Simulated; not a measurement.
# A Hubbard U under G0W0: GaCuSe2 (I-42d)

Aim: G0W0 for GaCuSe2 (I-42d) as the U on Cu d of the start is raised.

Program: an electronic-structure code. Level of theory: G0W0 on a series of starts, plane waves, PAW. Results are calculated unless marked as measured.

**What was measured.**

- Gap 1.72 eV: thermal gap from intrinsic conductivity perpendicular to c, 380-530 K; temperature-dependent electrical conductivity; bulk crystal (n-type Bridgman-grown single crystal) (“Growth and anisotropy of transport properties of CuGaSe2 single crystals”, 2018, pmc:6251020).

- Gap 1.7 eV: thermal gap from Hall coefficient in intrinsic region, perpendicular to c; temperature-dependent Hall effect; bulk crystal (n-type Bridgman-grown single crystal) (“Growth and anisotropy of transport properties of CuGaSe2 single crystals”, 2018, pmc:6251020).

Most raw output is cut from this account.

In doubt: one-shot GW on d or f shells is unsure, so the values of those runs are not to be relied on.

**1. Starting point**

It takes space group I-42d (No. 122, tetragonal). Conventional cell: a = 5.619 Å, b = 5.619 Å, c = 11.026 Å, α = 90.00°, β = 90.00°, γ = 90.00°. Nearest to Ga lie 4 Se at 2.42 Å. Nearest to Cu lie 4 Se at 2.42 Å. Se has 2 Ga at 2.42 Å and 2 Cu at 2.42 Å nearest. Farther neighbours and most contacts between anions are not listed.

The cell and positions come from the Crystallography Open Database and are kept as given unless a step says otherwise.

**2. Start PBE**

Now the one-shot GW correction: screening in the RPA, then the self-energy of the levels asked for. This step takes PAW set soft_1 files.

This step: G0W0 on PBE, plane waves, PAW; PAW set soft_1.

input.yaml

```yaml
crystal:
  lattice:
    - [-2.80955, 2.80955, 5.513]
    - [2.80955, -2.80955, 5.513]
    - [2.80955, 2.80955, -5.513]
  atoms:
    - { symbol: Ga, position: [0.5, 0.5, 0.0] }
    - { symbol: Ga, position: [0.25, 0.75, 0.5] }
    - { symbol: Cu, position: [0.0, 0.0, 0.0] }
    - { symbol: Cu, position: [0.75, 0.25, 0.5] }
    - { symbol: Se, position: [0.375, 0.37562, 0.50062] }
    - { symbol: Se, position: [0.62438, 0.125, 0.99938] }
    - { symbol: Se, position: [0.875, 0.87438, 0.49938] }
    - { symbol: Se, position: [0.12562, 0.625, 0.00062] }
kpoints:
  mp_grid: { grid: [4, 4, 4] }
hamiltonian:
  xc: pbe
  pseudopotentials: { kind: paw, paw: { folder: soft_1 } }
scf:
  occupations: { method: fixed }
gw:
  n_empty_bands: 726
  ecut_chi: 150.0
  qp_bands: [v2, c2]
  qp_kpoints: band_edges
  screening: { model: contour_deformation }
```

Launch:

```
dft run input.yaml --threads 2 --pin off --max-ram 73728MiB --backend cuda --events-out ev --progress --plain --runs-dir out --devices 1 --max-vram 13GiB
```

Elapsed: 2.2 min, on 1 × NVIDIA H100 80GB HBM3 (shared by 6 runs) with 2 threads of AMD EPYC 7R13 (Zen 3), shared host; peak memory 3.3 GiB; 2.7 min of CPU time.

This step gave:

| Item | Value |
| --- | --- |
| bands summed | 790 |
| RPA ε∞ on this mesh (eigenvalues) | 45.69, 45.69, 136.1 |
| plane waves in the screening matrix | 727 |
| q-points in the mesh | 64 |
| G0W0 gap on the mesh | 0.6940 eV |
| k of the valence top | 0, 0, 0 |
| k of the conduction bottom | 0, 0, 0 |
| starting gap on the mesh | 0.2316 eV |
| Z at the valence top | 0.6656 |
| Z at the conduction bottom | 0.7270 |
| least direct G0W0 gap on the computed points | 0.6940 eV |

The gap on the mesh goes from 0.23 eV to 0.69 eV, a correction of +0.46 eV. Between the two edge states, bare exchange in place of the xc potential would open the gap by 8.64 eV, and correlation takes back 8.18 eV.

**3. Start PBE+U(Cu-d,5)**

A Hubbard term shifts the chosen shell in the start, and with it the screening and the orbitals.

This step: G0W0 on PBE+U, plane waves, PAW; PAW set soft_1.

input.yaml: that of step 2 with these lines changed.

```diff
@@ -18,2 +18,5 @@
   xc: pbe
+  hubbard:
+    projectors: ortho-atomic
+    sites: [{ species: Cu, l: d, u_eff: 5.0 }]
   pseudopotentials: { kind: paw, paw: { folder: soft_1 } }
```

Elapsed: 77 s, on 1 × NVIDIA H100 80GB HBM3 (shared by 6 runs) with 2 threads; peak memory 3.3 GiB; 91 s of CPU time.

This step gave:

```yaml
bands_summed: 790
rpa_eps_infinity_on_this_mesh_eigenvalues: 11.50, 11.50, 13.51
plane_waves_in_the_screening_matrix: 727
q_points_in_the_mesh: 64
g0w0_gap_on_the_mesh: 1.225 eV
k_of_the_valence_top: 0, 0, 0
k_of_the_conduction_bottom: 0, 0, 0
starting_gap_on_the_mesh: 0.7447 eV
z_at_the_valence_top: 0.7370
z_at_the_conduction_bottom: 0.7705
least_direct_g0w0_gap_on_the_computed_points: 1.225 eV
```

Against the run with 4×4×4 mesh, 726 empty bands, screening to 150 eV, PAW set soft_1 files on PBE, the gap moves by +0.53 eV, while the start moved by +0.51 eV.

**4. Start PBE+U(Cu-d,8)**

input.yaml: that of step 3 with these lines changed.

```diff
@@ -20,3 +20,3 @@
     projectors: ortho-atomic
-    sites: [{ species: Cu, l: d, u_eff: 5.0 }]
+    sites: [{ species: Cu, l: d, u_eff: 8.0 }]
   pseudopotentials: { kind: paw, paw: { folder: soft_1 } }
```

It took 100 s on 1 × NVIDIA H100 80GB HBM3 (shared by 6 runs) with 2 threads; peak memory 3.3 GiB.

This step gave:

```yaml
bands_summed: 790
rpa_eps_infinity_on_this_mesh_eigenvalues: 9.728, 9.728, 10.77
plane_waves_in_the_screening_matrix: 727
g0w0_gap_on_the_mesh: 1.489 eV
k_of_the_valence_top: 0, 0, 0
k_of_the_conduction_bottom: 0, 0, 0
starting_gap_on_the_mesh: 0.9275 eV
least_direct_g0w0_gap_on_the_computed_points: 1.489 eV
```

Against the run with 4×4×4 mesh, 726 empty bands, screening to 150 eV, PAW set soft_1 files on PBE+U(Cu-d,5), the gap moves by +0.26 eV, while the start moved by +0.18 eV.

**5. Start PBE+U(Cu-d,10)**

input.yaml: that of step 4 with these lines changed.

```diff
@@ -20,3 +20,3 @@
     projectors: ortho-atomic
-    sites: [{ species: Cu, l: d, u_eff: 8.0 }]
+    sites: [{ species: Cu, l: d, u_eff: 10.0 }]
   pseudopotentials: { kind: paw, paw: { folder: soft_1 } }
```

Elapsed: 2.7 min, on 1 × NVIDIA H100 80GB HBM3 (shared by 6 runs) with 2 threads; peak memory 3.2 GiB; 3.1 min of CPU time.

Numbers from this step:

* bands summed: 790
* RPA ε∞ on this mesh (eigenvalues): 9.136, 9.136, 9.955
* plane waves in the screening matrix: 727
* G0W0 gap on the mesh: 1.632 eV
* k of the valence top: 0, 0, 0
* k of the conduction bottom: 0, 0, 0
* starting gap on the mesh: 1.015 eV
* least direct G0W0 gap on the computed points: 1.632 eV

Against the run with 4×4×4 mesh, 726 empty bands, screening to 150 eV, PAW set soft_1 files on PBE+U(Cu-d,8), the gap moves by +0.14 eV, while the start moved by +0.09 eV.

**6. The series**

All with 4×4×4 mesh, 726 empty bands, screening to 150 eV, PAW set soft_1 files. Times are wall times on 1 × NVIDIA H100 80GB HBM3 (shared by 6 runs) with 2 threads of AMD EPYC 7R13 (Zen 3), shared host, good to a factor of about two.

```tsv
U on Cu d (eV)	starting gap (eV)	G0W0 gap (eV)	shift (eV)	mean RPA ε∞	time
0	0.23	0.69	+0.46	75.82	2.2 min
5	0.74	1.23	+0.48	12.17	77 s
8	0.93	1.49	+0.56	10.08	100 s
10	1.01	1.63	+0.62	9.41	2.7 min
```

**7. What came out**

```
PBE            : start 0.23 eV, G0W0 0.69 eV
PBE+U(Cu-d,5)  : start 0.74 eV, G0W0 1.23 eV
PBE+U(Cu-d,8)  : start 0.93 eV, G0W0 1.49 eV
PBE+U(Cu-d,10) : start 1.01 eV, G0W0 1.63 eV
known limits   : not at the basis limit; mesh may overstate the screening; d shell near the gap, gap tends to lie low; no spin-orbit coupling; coarse k mesh
```

What this shows: From 0 to 10 eV the starting gap changes by +0.78 eV and the G0W0 gap by +0.94 eV, while the mean ε∞ goes from 75.82 to 9.41. The correction stays positive over the whole series, so no start here reproduces itself. Against experiment, by G0W0@PBE: the gap of 0.69 eV lies −1.03 eV from the measured 1.72 eV (transport, 2018); the gap of 0.69 eV lies −1.01 eV from the measured 1.7 eV (transport, 2018). The fundamental gap at the top of the series is 1.63 eV. These are gaps on a coarse mesh. The calculation has static nuclei and no excitons; a measured gap holds zero-point and thermal motion, which mostly lowers it. Bands and cutoff are finite, so the gap is not at the basis limit. The miss can reach some tenths of an eV and take either sign; the mesh is an error of its own. The 4×4×4 mesh is coarse for this cell (its supercell is 27 Å along the shortest edge). The RPA ε∞ on it, from the PBE start, is 45.69 and 136.09; such meshes misread the long-range screening, most where the gap is narrow. For the PBE start: The RPA ε∞ on this mesh reaches over 25; with a narrow direct gap a coarse mesh can overstate it, and the correction is then too small. A d shell, filled or nearly so, lies near the gap. One-shot GW converges very slowly in bands there, not always from below, and on a semilocal start the gap tends to come out low; starts rich in exact exchange can overshoot instead. The many-body steps are scalar-relativistic: spin-orbit coupling is not in them.

[Paths, hosts, dates, memory and timing lines, banners, echoed tables and standing remarks are left out of the program output.]

[Logs are printed without paths, hosts, clocks, repeated set-up lines and the standing remarks that a program may print on its own settings, such as how far it seeks lower states.]

[Runs of the session that timed out or met a known fault of the program may be left out.]

[Cells called generated may have been cut or substituted from an entry of the Crystallography Open Database or the Materials Project.]

[Hosts, paths, dates, database ids (printed as entryN), source tags and the programs' standing remarks are cut or masked in the printed files.]
